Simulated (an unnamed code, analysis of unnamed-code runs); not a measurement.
# TaAlO4 (C2/m), nudged elastic band: V_O hop (2.5 Å) (q = +1), part 4 of 4

Aim: the barrier of one jump in TaAlO4 (C2/m) at charge +1: V_O hop (2.5 Å). The model is a cell of 48 host atoms with 1 O taken out; O is the atom that moves.

unnamed code; plane-wave PAW DFT, LDA; nudged elastic band between two relaxed defect structures at fixed charge in a uniform background.

So far: The structure; Relaxation of the start point, charge +1; Relaxation of the end point, charge +1; Nudged elastic band, charge +1.

### 4. Nudged elastic band, charge +1 (continued)

Track of the atom that was set to move:

| image | x (Å) | y (Å) | z (Å) | nearest neighbour | distance (Å) |
| --- | --- | --- | --- | --- | --- |
| 0 | 11.45 | 5.606 | 7.36 | Al | 1.939 |
| 1 | 11.63 | 5.461 | 7.36 | Al | 1.85 |
| 2 | 11.89 | 5.17 | 7.333 | Al | 1.747 |
| 3 | 12.13 | 4.851 | 7.305 | Al | 1.717 |
| 4 | 12.48 | 4.482 | 7.209 | Al | 1.721 |
| 5 | 12.75 | 4.135 | 7.073 | Al | 1.786 |
| 6 | 12.91 | 3.834 | 7.009 | Al | 1.888 |

The band met its tolerance of 0.05 eV/Å after 9 iterations, with image 3 on top (the start counts as 0). O20, which moves farthest between the ends, has 1 Al at 1.94 Å and 2 Ta at 1.95 to 1.98 Å nearest at the start and 1 Al at 1.72 Å and 1 Ta at 1.81 Å at the top.

### 5. Single point at the start point, PBEsol

Three single points with PBEsol show how much the barrier depends on that choice; lattice and path are kept. The start is shown; top and end are run alike.

This step: plane-wave PAW DFT, PBEsol; single point of a defect supercell on a structure of the LDA path.

Input file qp1_M1.start.pbesol/input.yaml:

```yaml
crystal:
  lattice:
    - [-1.95138911, 3.74990733, 6.0985647]
    - [10.10038375, 0.0, 6.1005977]
    - [12.05177286, 3.74990733, 0.00203299]
  atoms:
    - { symbol: Ta, position: [0.06402381, 0.16966892, 0.43648386] }
    - { symbol: Ta, position: [0.06020406, 0.16262625, 0.93969606] }
    - { symbol: Ta, position: [0.56605593, 0.66889333, 0.43383971] }
[... 6 atom lines left out ...]
    - { symbol: Al, position: [0.30232966, 0.49876292, 0.69750993] }
[... 5 atom lines left out ...]
    - { symbol: Al, position: [0.70704389, 0.47681616, 0.82527934] }
    - { symbol: O, position: [0.2828385, 0.92356579, 0.22209784] }
[... 2 atom lines left out ...]
    - { symbol: O, position: [0.77780223, 0.42861266, 0.71704237] }
[... 5 atom lines left out ...]
    - { symbol: O, position: [0.40644993, 0.47019332, 0.59340148] }
[... 5 atom lines left out ...]
    - { symbol: O, position: [0.59192691, 0.5409872, 0.89991674] }
[... 3 atom lines left out ...]
    - { symbol: O, position: [0.80181814, 0.67211431, 0.68609421] }
[... 2 atom lines left out ...]
    - { symbol: O, position: [0.69463615, 0.83534294, 0.30522518] }
[... 4 atom lines left out ...]
    - { symbol: O, position: [0.55771167, 0.31269846, 0.92519941] }
[... 1 atom line left out ...]
    - { symbol: O, position: [0.93794972, 0.20253949, 0.06192909] }
    - { symbol: O, position: [0.93939985, 0.20249559, 0.56028152] }
total_charge: 1
basis:
  ecutwfc: 420
  xc_grid: 2
hamiltonian:
  xc: pbesol
kpoints:
  mp_grid: { grid: [1, 1, 1] }
magnetization:
  spin_polarized: true
  initial_magnetization: 1
  spin_locking: { lock_magnetization: hard }
scf:
  occupations: { method: fixed }
  max_iter: 80
output:
  forces: true
  eigenvalues: true
checkpoint:
  write: "../qp1_M1.start.pbesol.run"
  compress: false
  write_wavefunctions: false
  write_every: 100000
```

Started as:

```
$ dft run input.yaml --threads 4 --pin off --max-ram 7536MiB --backend cpu --events-out ev --progress --plain --runs-dir out
```

Numbers of over 12 decimals in the logs are rounded to 6 here.

What it wrote:

```text
[...]
Crystal: 47 atoms, lattice volume = 551.255 Å³
Basis set: ecut = 420 eV, 10815 PW (Γ), exchange–correlation on 100×160×180 points (8 copies of the dense FFT grid, shifted against one another)
Bands: 204, of which v1, the nominal top of the filled ones, is band 157 counted from 1 (156 counted from 0)
Symmetry: 1 space group operations
[...]
k-points: 1
[...]
Starting moments: Σ|m| = 1 μB on 47 of 47 sites
[...]
SCF iter   1: F=—  HF=-100115.077860 eV  |F-HF|=—  |Δ(HF+E_count)|=         —  Δρ=4.09e-2 (↑3.98e-2 ↓4.09e-2)  dr2=3.93e1  dr2_m=1.02e-1  M=1.000 μB ∫|m|=1.039 μB  β_m=0.30  ethr=3.10e-3  ⟨swp⟩=5.0  Hψ=1448  notcnv=0  defer=88
[...]
--- Forces (eV/Å), atoms counted from 1 ---
  atom   1  Ta     0.00593905     0.00016530    -0.00616315
  atom   2  Ta     0.04320121    -0.00060419    -0.02725901
  atom   3  Ta     0.15110146    -0.00028966    -0.04053614
  [... 6 atoms left out ...]
  atom  10  Al     0.06548992     0.00037144     0.17426621
  [... 5 atoms left out ...]
  atom  16  Al    -0.03432592    -0.18402812    -0.03646666
  atom  17  O     -0.05257945     0.00461334    -0.01546495
  [... 2 atoms left out ...]
  atom  20  O     -0.05165615    -0.00482247    -0.01574059
  [... 5 atoms left out ...]
  atom  26  O      0.04034239    -0.00019226    -0.02633783
  [... 9 atoms left out ...]
  atom  36  O      0.07084393    -0.03516672    -0.05333462
  [... 2 atoms left out ...]
  atom  39  O     -0.08287846    -0.00003201     0.04129076
  [... 4 atoms left out ...]
  atom  44  O     -0.13533804     0.02905175    -0.09963933
  [... 1 atom left out ...]
  atom  46  O      0.10125664    -0.00080957     0.08829272
  [... 1 atom left out ...]
  max |Σ_I F_I| component: 1.69e-5 eV/Å
--- Band table (eV) ---
[...]
[key lines of the parts left out:]
SCF converged after 14 iterations
Magnetization: 1.0000 μB (157.0000 up, 156.0000 down)
Free energy (F): -100103.012025 eV
Fermi energy:    9.183957 (↑ 9.183957, ↓ 6.734681) eV
```

The job ended after 9.3 s (4 threads of Arm Neoverse V2, shared host; peak memory 1.1 GiB; 36 s of CPU time).

Numbers from this step:

| Property | Result |
| --- | --- |
| free energy | -100103.0120 eV |
| total moment | 1 μB |
| integral of the absolute spin density | 1.052 μB |
| spin contamination | 0.001965 |

### 6. Barrier from single points, PBEsol

Analysis of the runs above: barrier from PBEsol single points on the LDA path.

It gives:

```yaml
barrier_forward: 1.839 eV
barrier_backward: 1.555 eV
end_less_start: 0.2833 eV
```

This gives 1.839 eV against the band's 1.677 eV.

### 7. Results

| Property | Result |
| --- | --- |
| barrier forward | 1.68 eV |
| barrier backward | 1.29 eV |
| end less start | 0.39 eV |
| hop length | 2.32 Å |
| band iterations, as the log counts them | 9 |
| barrier from single points, PBEsol | 1.84 eV |

The top of the band lies 1.68 eV above the start and 1.29 eV above the end. The ends differ by 0.39 eV, so they aren't like places or like states; the smaller barrier is only the way out of the higher one. With an assumed prefactor of 1e13 per second it gives one hop a second along this one path at about 650 K; whether such hops link up through the crystal wasn't checked. At the top O20 stands 1.72 Å from its nearest Al, 0.22 Å closer than at the start. Across functionals on this path (LDA 1.677 and PBEsol 1.839 eV) the forward values spread by 0.162 eV. The order of the top as a saddle was not checked for all atoms, so a bent path could be lower. No image-charge correction is applied; it largely cancels along a path if the charge stays localised alike. Keep in mind: sampling at the zone centre alone can move energies of charged and open-shell states by tenths of an eV or more in cells of this size; periodic copies of the defect are only 7.4 Å apart; LDA makes the gap too small and tends to spread out bound carriers; spin–orbit coupling, which can matter with heavy atoms, is left out.

[Logs are printed without paths, hosts, clocks, repeated set-up lines and the standing remarks that a program may print on its own settings, such as how far it seeks lower states.]

[Hosts, paths, dates, database ids (printed as entryN), source tags and the programs' standing remarks are cut or masked in the printed files.]
